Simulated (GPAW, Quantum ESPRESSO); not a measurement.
# F K ELNES/XANES of CaF2 (Fluorite, Fm-3m) from DFT

Do two independent programs agree on the F K edge of CaF2 (Fluorite, Fm-3m)? The same cell and functional are run with XSpectra and with GPAW.

Program: Quantum ESPRESSO 7.5. Level of theory: core-hole supercells, plane-wave PAW PBE (first program; GPAW 26.7.0 follows as the second). Results are calculated unless marked as measured.

## 1. Starting point

It takes space group Fm-3m (No. 225, cubic). Conventional cell: a = 5.462 Å, b = 5.462 Å, c = 5.462 Å, α = 90.00°, β = 90.00°, γ = 90.00°. Ca has 8 F at 2.37 Å nearest. F has 4 Ca at 2.37 Å nearest. Farther neighbours and most contacts between anions are not listed.

## 2. Ground state of the crystal (Quantum ESPRESSO)

A plain self-consistent run shows whether there is a gap, which decides the set-up of the core-hole run.

The PAW data sets are made with ld1.x, with reconstruction data.

scf.in

```
&control
   calculation='scf', prefix='x', pseudo_dir='../pp', outdir='tmp', tprnfor=.true.
/
&system
   ibrav=0, nat=3, ntyp=3, nbnd=16
   ecutwfc=57, ecutrho=360
   occupations='smearing', smearing='mv', degauss=0.015
/
&electrons
   conv_thr=3.0e-08, electron_maxstep=120
   mixing_beta=0.5
/
ATOMIC_SPECIES
Ca 1.0 Ca.pbe-spn-kjpaw.UPF
F3 1.0 F.pbe-n-kjpaw.UPF
F 1.0 F.pbe-n-kjpaw.UPF
CELL_PARAMETERS angstrom
  0.00000000 2.73100000 2.73100000
  2.73100000 0.00000000 2.73100000
  2.73100000 2.73100000 0.00000000
ATOMIC_POSITIONS crystal
Ca   0.00000000 0.00000000 0.00000000
F3   0.75000000 0.75000000 0.75000000
F    0.25000000 0.25000000 0.25000000
K_POINTS automatic
8 8 8 0 0 0
```

Launch:

```bash
$ OMP_NUM_THREADS=1 mpirun --oversubscribe --bind-to none -np 4 pw.x -nk 4 -in scf.in > scf.out
```

The program printed:

```text
     [... banner and references ...]
using ibrav=0 with symmetry is DISCOURAGED, use correct ibrav instead

     G-vector sticks info
     --------------------

     Using Slab Decomposition

     bravais-lattice index     =            0
     lattice parameter (alat)  =       7.2985  a.u.
     unit-cell volume          =     274.9107 (a.u.)^3
     number of atoms/cell      =            3
     number of atomic types    =            3
     number of electrons       =        24.00
     number of Kohn-Sham states=           16
     kinetic-energy cutoff     =      57.0000  Ry
     charge density cutoff     =     360.0000  Ry
     scf convergence threshold =      3.0E-08
     mixing beta               =       0.5000
     number of iterations used =            8  plain     mixing
     Exchange-correlation= SLA  PW   PBX  PBC
                           (   1   4   3   4   0   0   0)

     celldm(1)=   7.298533  celldm(2)=   0.000000  celldm(3)=   0.000000
     celldm(4)=   0.000000  celldm(5)=   0.000000  celldm(6)=   0.000000

     crystal axes: (cart. coord. in units of alat)
               a(1) = (   0.000000   0.707107   0.707107 )
               a(2) = (   0.707107   0.000000   0.707107 )
               a(3) = (   0.707107   0.707107   0.000000 )

     reciprocal axes: (cart. coord. in units 2 pi/alat)
               b(1) = ( -0.707107  0.707107  0.707107 )
               b(2) = (  0.707107 -0.707107  0.707107 )
               b(3) = (  0.707107  0.707107 -0.707107 )

     PseudoPot. #1 for Ca:     Pseudo is Projector augmented-wave + core cor, Zval = 10.0

     ../pp/F.pbe-n-kjpaw.UPF
     Pseudo is Projector augmented-wave + core cor, Zval =  7.0
     Shape of augmentation charge: PSQ
     Using radial grid of 1105 points,  4 beta functions with:
                l(1) =   0
                l(2) =   0
                l(3) =   1
                l(4) =   1
     Q(r) pseudized with 0 coefficients

     ../pp/F.pbe-n-kjpaw.UPF
     Pseudo is Projector augmented-wave + core cor, Zval =  7.0
     Shape of augmentation charge: PSQ
     Using radial grid of 1105 points,  4 beta functions with:
                l(1) =   0
                l(2) =   0
                l(3) =   1
                l(4) =   1
     Q(r) pseudized with 0 coefficients

     atomic species   valence    mass     pseudopotential
     Ca               10.00     1.00000     Ca( 1.00)
     F3                7.00     1.00000     F ( 1.00)
     F                 7.00     1.00000     F ( 1.00)

     24 Sym. Ops. (no inversion) found

   Cartesian axes

     site n.     atom                  positions (alat units)
         1        Ca     tau(   1) = (   0.0000000   0.0000000   0.0000000  )
         2        F3     tau(   2) = (   1.0606602   1.0606602   1.0606602  )
         3        F      tau(   3) = (   0.3535534   0.3535534   0.3535534  )

     number of k points=    29  Marzari-Vanderbilt smearing, width (Ry)=  0.0150
                       cart. coord. in units 2pi/alat
        k(    1) = (   0.0000000   0.0000000   0.0000000), wk =   0.0039062
        k(    2) = (   0.0883883   0.0883883  -0.0883883), wk =   0.0312500
        k(    3) = (   0.1767767   0.1767767  -0.1767767), wk =   0.0312500
        k(    4) = (   0.2651650   0.2651650  -0.2651650), wk =   0.0312500
        k(    5) = (  -0.3535534  -0.3535534   0.3535534), wk =   0.0156250
[...]
k(   27) = (   0.0000000  -0.3535534   0.5303301), wk =   0.0937500
        k(   28) = (  -0.7071068   0.1767767  -0.0000000), wk =   0.0468750
        k(   29) = (  -0.7071068   0.3535534   0.0000000), wk =   0.0234375

     Dense  grid:    31775 G-vectors     FFT dimensions: (  45,  45,  45)

     Smooth grid:    16049 G-vectors     FFT dimensions: (  36,  36,  36)

     Initial potential from superposition of free atoms

     starting charge      23.9951, renormalised to      24.0000
[...]
ethr =  8.55E-10,  avg # of iterations =  6.5

     total energy              =    -252.80305044 Ry
     estimated scf accuracy    <       0.00000061 Ry

     iteration # 10     ecut=    57.00 Ry     beta= 0.50
     Davidson diagonalization with overlap
     ethr =  8.55E-10,  avg # of iterations =  3.0

     total energy              =    -252.80305050 Ry
     estimated scf accuracy    <       0.00000004 Ry

     iteration # 11     ecut=    57.00 Ry     beta= 0.50
     Davidson diagonalization with overlap
     ethr =  1.61E-10,  avg # of iterations =  5.4

     End of self-consistent calculation

          k = 0.0000 0.0000 0.0000 (  1989 PWs)   bands (ev):

   -32.6607 -16.5491 -15.7798 -13.5966 -13.5966 -13.5966   1.2766   1.2766
     1.2766   3.1249   3.1249   3.1249  10.6702  12.5519  12.5519  14.6060

          k = 0.0884 0.0884-0.0884 (  1995 PWs)   bands (ev):

   -32.6559 -16.5889 -15.8193 -13.6027 -13.6027 -13.5281   1.3463   1.3463
     1.4028   2.9454   3.0540   3.0540  11.0699  12.5843  12.5843  14.4594

          k = 0.1768 0.1768-0.1768 (  1997 PWs)   bands (ev):

   -32.6442 -16.6564 -15.9467 -13.6174 -13.6174 -13.3557   1.5303   1.5303
[...]
k = 0.2652 0.2652-0.2652 (  2006 PWs)   bands (ev):

[...]
k =-0.3536-0.3536 0.3536 (  2006 PWs)   bands (ev):

[...]
k = 0.1768 0.0000 0.0000 (  2005 PWs)   bands (ev):

[...]
k = 0.2652 0.0884-0.0884 (  1992 PWs)   bands (ev):

[...]
k = 0.3536 0.1768-0.1768 (  1992 PWs)   bands (ev):

[...]
k =-0.2652-0.4419 0.4419 (  1993 PWs)   bands (ev):

[...]
k =-0.1768-0.3536 0.3536 (  1998 PWs)   bands (ev):

[...]
k =-0.0884-0.2652 0.2652 (  1992 PWs)   bands (ev):

[...]
k = 0.0000-0.1768 0.1768 (  1985 PWs)   bands (ev):

[...]
k = 0.3536 0.0000 0.0000 (  1996 PWs)   bands (ev):

[...]
k = 0.4419 0.0884-0.0884 (  2001 PWs)   bands (ev):

[...]
k =-0.1768-0.5303 0.5303 (  2002 PWs)   bands (ev):

[...]
k = 0.0000-0.3536 0.3536 (  2005 PWs)   bands (ev):

[...]
k = 0.5303-0.0000 0.0000 (  2004 PWs)   bands (ev):

[...]
k = 0.0000-0.5303 0.5303 (  2003 PWs)   bands (ev):

[...]
k =-0.7071 0.0000 0.0000 (  2012 PWs)   bands (ev):

[...]
k = 0.3536 0.1768 0.0000 (  2000 PWs)   bands (ev):

[...]
k =-0.1768-0.3536 0.5303 (  1994 PWs)   bands (ev):

[...]
k =-0.1768-0.5303 0.7071 (  1996 PWs)   bands (ev):

[...]
k =-0.0884-0.4419 0.6187 (  1996 PWs)   bands (ev):

[...]
k = 0.0000-0.3536 0.5303 (  2004 PWs)   bands (ev):

[...]
k =-0.7071 0.1768-0.0000 (  2004 PWs)   bands (ev):

[...]
1.9042   2.8118   3.0546   3.3425  11.6502  12.9987  13.3157  13.8480

          k =-0.7071 0.3536 0.0000 (  1984 PWs)   bands (ev):

   -32.6166 -16.5343 -16.5343 -13.7023 -13.2616 -13.2616   1.1297   1.2525
     2.3400   2.3400   3.1031   3.2909  11.8295  13.1290  13.3148  13.3148

     the Fermi energy is     7.0190 ev

!    total energy              =    -252.80305051 Ry
     total all-electron energy =     -1760.899510 Ry
     estimated scf accuracy    <       0.00000003 Ry
     smearing contrib. (-TS)   =       0.00000000 Ry
     internal energy E=F+TS    =    -252.80305051 Ry

     The total energy is F=E-TS. E is the sum of the following terms:
     one-electron contribution =     -65.10381404 Ry
     hartree contribution      =      46.27189498 Ry
     xc contribution           =     -31.57401987 Ry
     ewald contribution        =    -120.05197736 Ry
     one-center paw contrib.   =     -82.34513422 Ry

     convergence has been achieved in  11 iterations

     Forces acting on atoms (cartesian axes, Ry/au):

     atom    1 type  1   force =    -0.00000000    0.00000000   -0.00000000
     atom    2 type  2   force =     0.00000000    0.00000000    0.00000000
     atom    3 type  3   force =     0.00000000   -0.00000000   -0.00000000

     Total force =     0.000000     Total SCF correction =     0.000000

     XML data file, charge density, pseudopotentials, collected wavefunctions

=------------------------------------------------------------------------------=
   JOB DONE.
=------------------------------------------------------------------------------=
```

Run time: 8.1 s. Hardware: 4 MPI ranks of Arm Neoverse V2, shared host; peak memory 0.09 GiB.

Absorbing atoms carry a label of their own (element plus a letter or digit), as the spectrum program needs them as separate species.

The mesh shows a gap of 7.29 eV, so the hole is first treated in a charged cell, without the excited electron.

## 3. Spectrum without a core hole, F atom 2 (Quantum ESPRESSO)

Without a hole the spectrum is the empty density of states of the right symmetry on the absorber, weighted by matrix elements. It needs only the small cell and serves as the baseline.

The absorber has 4 Ca at 2.37 Å (tetrahedral, site symmetry -43m).

xspectra.in

```
&input_xspectra
   calculation='xanes_dipole', edge='K'
   prefix='x', outdir='tmp', xiabs=2, xe0=7.0258
   xonly_plot=.false., x_save_file='xanes.sav'
   xniter=3000, xcheck_conv=20, xerror=0.005
   xcoordcrys=.false., xepsilon(1)=1, xepsilon(2)=0, xepsilon(3)=0
/
&plot
   xnepoint=413, xemin=-10, xemax=45, terminator=.true., cut_occ_states=.true.
   xgamma=0.4
/
&pseudos
   filecore='../F.wfc'
/
&cut_occ
   cut_desmooth=0.1, cut_stepl=0.05, cut_stepu=0.05, cut_ierror=1e-5
/
7 7 7 0 0 0
```

Launch:

```bash
$ OMP_NUM_THREADS=1 mpirun --oversubscribe --bind-to none -np 4 xspectra.x -nk 4 -in xspectra.in > xspectra.out
```

The program printed:

```text
     [... banner and references ...]
Reading input_file

     calculation: xanes_dipole

     xepsilon  [cartesian coordinates]:   1.000000   0.000000   0.000000

     xonly_plot: FALSE
        => complete calculation: Lanczos + spectrum plot

     filecore (core-wavefunction file): ../F.wfc

     main plot parameters:
        cut_occ_states: TRUE
        gamma_mode:  constant
        -> using xgamma [eV]:  0.40
        xemin [eV]: -10.00
        xemax [eV]:  45.00
        xnepoint:  413
        xe0 [eV]:   7.025800 (energy zero read in input file)

[...]
Results of STEP 1 successfully written in x_save_file
     x_save_file name:
     ->  xanes.sav
     x_save_file version:  2

     ... End STEP 1 ...

     ... Begin STEP 2 ...

     The spectrum is calculated using the following parameters:
        xe0 [eV]:    7.0258
        the occupied states are elimintate from the spectrum
        xemin [eV]: -10.00
        xemax [eV]:  45.00
        xnepoint:  413
        constant broadening parameter [eV]:    0.400
        Core level energy [eV]:  -696.7
         (from electron binding energy of neutral atoms in X-ray data booklet)

     Cross-section successfully written in xanes.dat

     ... End STEP 2 ...

                                END JOB XSpectra
```

The job ended after 25 s (4 MPI ranks; peak memory 0.08 GiB; 1.7 min of CPU time).

The F K spectrum, F atom 2, no core hole (energy from the lowest empty level; intensity scaled to a mean of 1 over the first 20 eV; the points at xe0, where the cut of filled states can leave a spike, are interpolated):

```csv
E (eV),intensity
-2.0,0.05
-1.4,0.07
-0.8,0.10
-0.2,0.16
0.4,0.33
1.0,0.95
1.6,1.08
2.2,0.94
2.8,1.17
3.4,1.94
4.0,1.86
4.6,0.93
5.2,0.73
5.8,0.61
6.4,0.67
7.0,1.03
7.6,1.11
8.2,1.19
8.8,0.97
9.4,1.10
10.0,1.44
10.6,1.38
11.2,1.20
11.8,0.91
12.4,0.99
13.0,0.64
13.6,0.85
14.2,0.76
14.8,0.90
15.4,0.84
16.0,0.82
16.6,0.96
17.2,0.95
17.8,1.11
18.4,1.20
19.0,0.77
19.6,0.80
20.2,0.73
20.8,0.51
21.4,0.38
22.0,0.31
22.6,0.36
23.2,0.33
23.8,0.35
24.4,0.32
25.0,0.46
25.6,0.72
26.2,0.71
26.8,0.52
27.4,0.67
28.0,0.95
28.6,1.14
29.2,1.27
29.8,0.96
30.4,0.76
31.0,0.72
31.6,0.89
```

Main maxima below 24 eV (height): 1.3 eV (1.22), 3.7 eV (2.30), 7.3 eV (1.23), 8.1 eV (1.22), 10.3 eV (1.46) and 18.3 eV (1.24). A K edge sees empty p states on the absorber.

## 4. Another broadening

The final state's lifetime shortens with energy, so measured features broaden above the edge; the saved Lanczos coefficients are redrawn with a width that grows.

xspectra_plot.in

```
&input_xspectra
   calculation='xanes_dipole', edge='K'
   prefix='x', outdir='tmp', xiabs=2, xe0=7.0258
   xonly_plot=.true., x_save_file='xanes.sav'
   xniter=3000, xcheck_conv=20, xerror=0.005
   xcoordcrys=.false., xepsilon(1)=1, xepsilon(2)=0, xepsilon(3)=0
/
&plot
   xnepoint=413, xemin=-10, xemax=45, terminator=.true., cut_occ_states=.true.
   gamma_mode='variable', gamma_energy(1)=4, gamma_energy(2)=25, gamma_value(1)=0.3, gamma_value(2)=2.5
/
&pseudos
   filecore='../F.wfc'
/
&cut_occ
   cut_desmooth=0.1, cut_stepl=0.05, cut_stepu=0.05, cut_ierror=1e-5
/
7 7 7 0 0 0
```

Launch:

```bash
$ OMP_NUM_THREADS=1 xspectra.x -in xspectra_plot.in > xspectra_plot.out
```

The program printed:

```text
     [... banner and references ...]
Reading input_file
     -------------------------------------------------------------------------

     calculation: xanes_dipole

     xonly_plot: TRUE
        => only the spectrum plot

     main plot parameters:
        cut_occ_states: TRUE
        gamma_mode:  variable
        -> first, constant up to point ( 4.00, 0.30) [eV]
        -> then, linear up to point (25.00, 2.50) [eV]
        -> finally, constant up to xemax
        xemin [eV]: -10.00
        xemax [eV]:  45.00
        xnepoint:  413
[...]
xemin [eV]: -10.00
        xemax [eV]:  45.00
        xnepoint:  413
        energy-dependent broadening parameter:
         -> first, constant up to point ( 4.00, 0.30) [eV]
         -> then, linear up to point (25.00, 2.50) [eV]
         -> finally, constant up to xemax
        Core level energy [eV]:  -696.7
         (from electron binding energy of neutral atoms in X-ray data booklet)

     Cross-section successfully written in xanes.dat

     -------------------------------------------------------------------------
                                END JOB XSpectra
     -------------------------------------------------------------------------
[key lines of the parts left out:]
Fermi level [eV]:   3.3813
```

The job ended after 3.3 s (1 MPI rank; peak memory 0.05 GiB).

With a Lorentzian half width 0.3 eV up to 4 eV, rising linearly to 2.5 eV at 25 eV (counted from xe0, 3.6 eV below the zero used here), the maxima are 1.3 eV (1.30), 3.6 eV (1.88) and 10.1 eV (1.19).

## 5. Supercell without a hole, the energy reference (Quantum ESPRESSO)

The photon energy needs a difference of total energies, so the cell and mesh of the coming hole run are first run without a hole.

scf.in

```
&control
   calculation='scf', prefix='x', pseudo_dir='../pp', outdir='tmp', tprnfor=.true.
/
&system
   ibrav=0, nat=12, ntyp=2, nbnd=52
   ecutwfc=57, ecutrho=360
   occupations='fixed'
/
&electrons
   conv_thr=1.2e-07, electron_maxstep=120
   mixing_beta=0.5
/
ATOMIC_SPECIES
Ca 1.0 Ca.pbe-spn-kjpaw.UPF
F 1.0 F.pbe-n-kjpaw.UPF
CELL_PARAMETERS angstrom
  0.00000000 -5.46200000 0.00000000
  -5.46200000 0.00000000 0.00000000
  0.00000000 0.00000000 -5.46200000
ATOMIC_POSITIONS crystal
Ca   0.00000000 0.00000000 0.00000000
Ca   0.50000000 0.00000000 0.50000000
Ca   0.00000000 0.50000000 0.50000000
Ca   0.50000000 0.50000000 0.00000000
F    0.25000000 0.25000000 0.25000000
F    0.75000000 0.25000000 0.75000000
F    0.25000000 0.75000000 0.75000000
F    0.75000000 0.75000000 0.25000000
F    0.75000000 0.75000000 0.75000000
F    0.25000000 0.75000000 0.25000000
F    0.75000000 0.25000000 0.25000000
F    0.25000000 0.25000000 0.75000000
K_POINTS automatic
4 4 4 0 0 0
```

Launch:

```bash
$ OMP_NUM_THREADS=1 mpirun --oversubscribe --bind-to none -np 4 pw.x -nk 4 -in scf.in > scf.out
```

The program printed:

```text
     [... banner and references ...]
[banner, memory and clock lines left out]
Found identity + ( -0.5000  0.0000 -0.5000) symmetry
     This is a supercell, fractional translations are disabled
     using ibrav=0 with symmetry is DISCOURAGED, use correct ibrav instead

     G-vector sticks info

     bravais-lattice index     =            0
     lattice parameter (alat)  =      10.3217  a.u.
     unit-cell volume          =    1099.6429 (a.u.)^3
     number of atoms/cell      =           12
[...]
atom    2 type  1   force =    -0.00000000   -0.00000000   -0.00000000
     atom    3 type  1   force =    -0.00000000   -0.00000000   -0.00000000
[...]
atom   11 type  2   force =     0.00000014   -0.00000014    0.00000014
     atom   12 type  2   force =     0.00000014    0.00000014   -0.00000014

     Total force =     0.000001     Total SCF correction =     0.000012
     SCF correction compared to forces is large: reduce conv_thr to get better values

     XML data file, charge density, pseudopotentials, collected wavefunctions
[key lines of the parts left out:]
!    total energy              =   -1011.21220273 Ry
convergence has been achieved in  15 iterations
```

The job ended after 52 s (4 MPI ranks; peak memory 0.26 GiB).

Reference energy: -95833.033 eV with the cores included.

(Continued in part 2 of 4.)

[Banner, clock and machine lines of the logs are left out without a mark of their own.]

[Logs are printed without paths, hosts, clocks, repeated set-up lines and the standing remarks that a program may print on its own settings, such as how far it seeks lower states.]

[Hosts, paths, dates, database ids (printed as entryN), source tags and the programs' standing remarks are cut or masked in the printed files.]

[Lists of maxima count a maximum above −3 eV only where it reaches 4 % of the highest in the window and stands out from its surroundings by 2 % of it (1.5 % where it reaches 55 %); shoulders and weaker maxima are passed over, and of the rest the first, up to two pre-edge ones and the few strongest are named.]
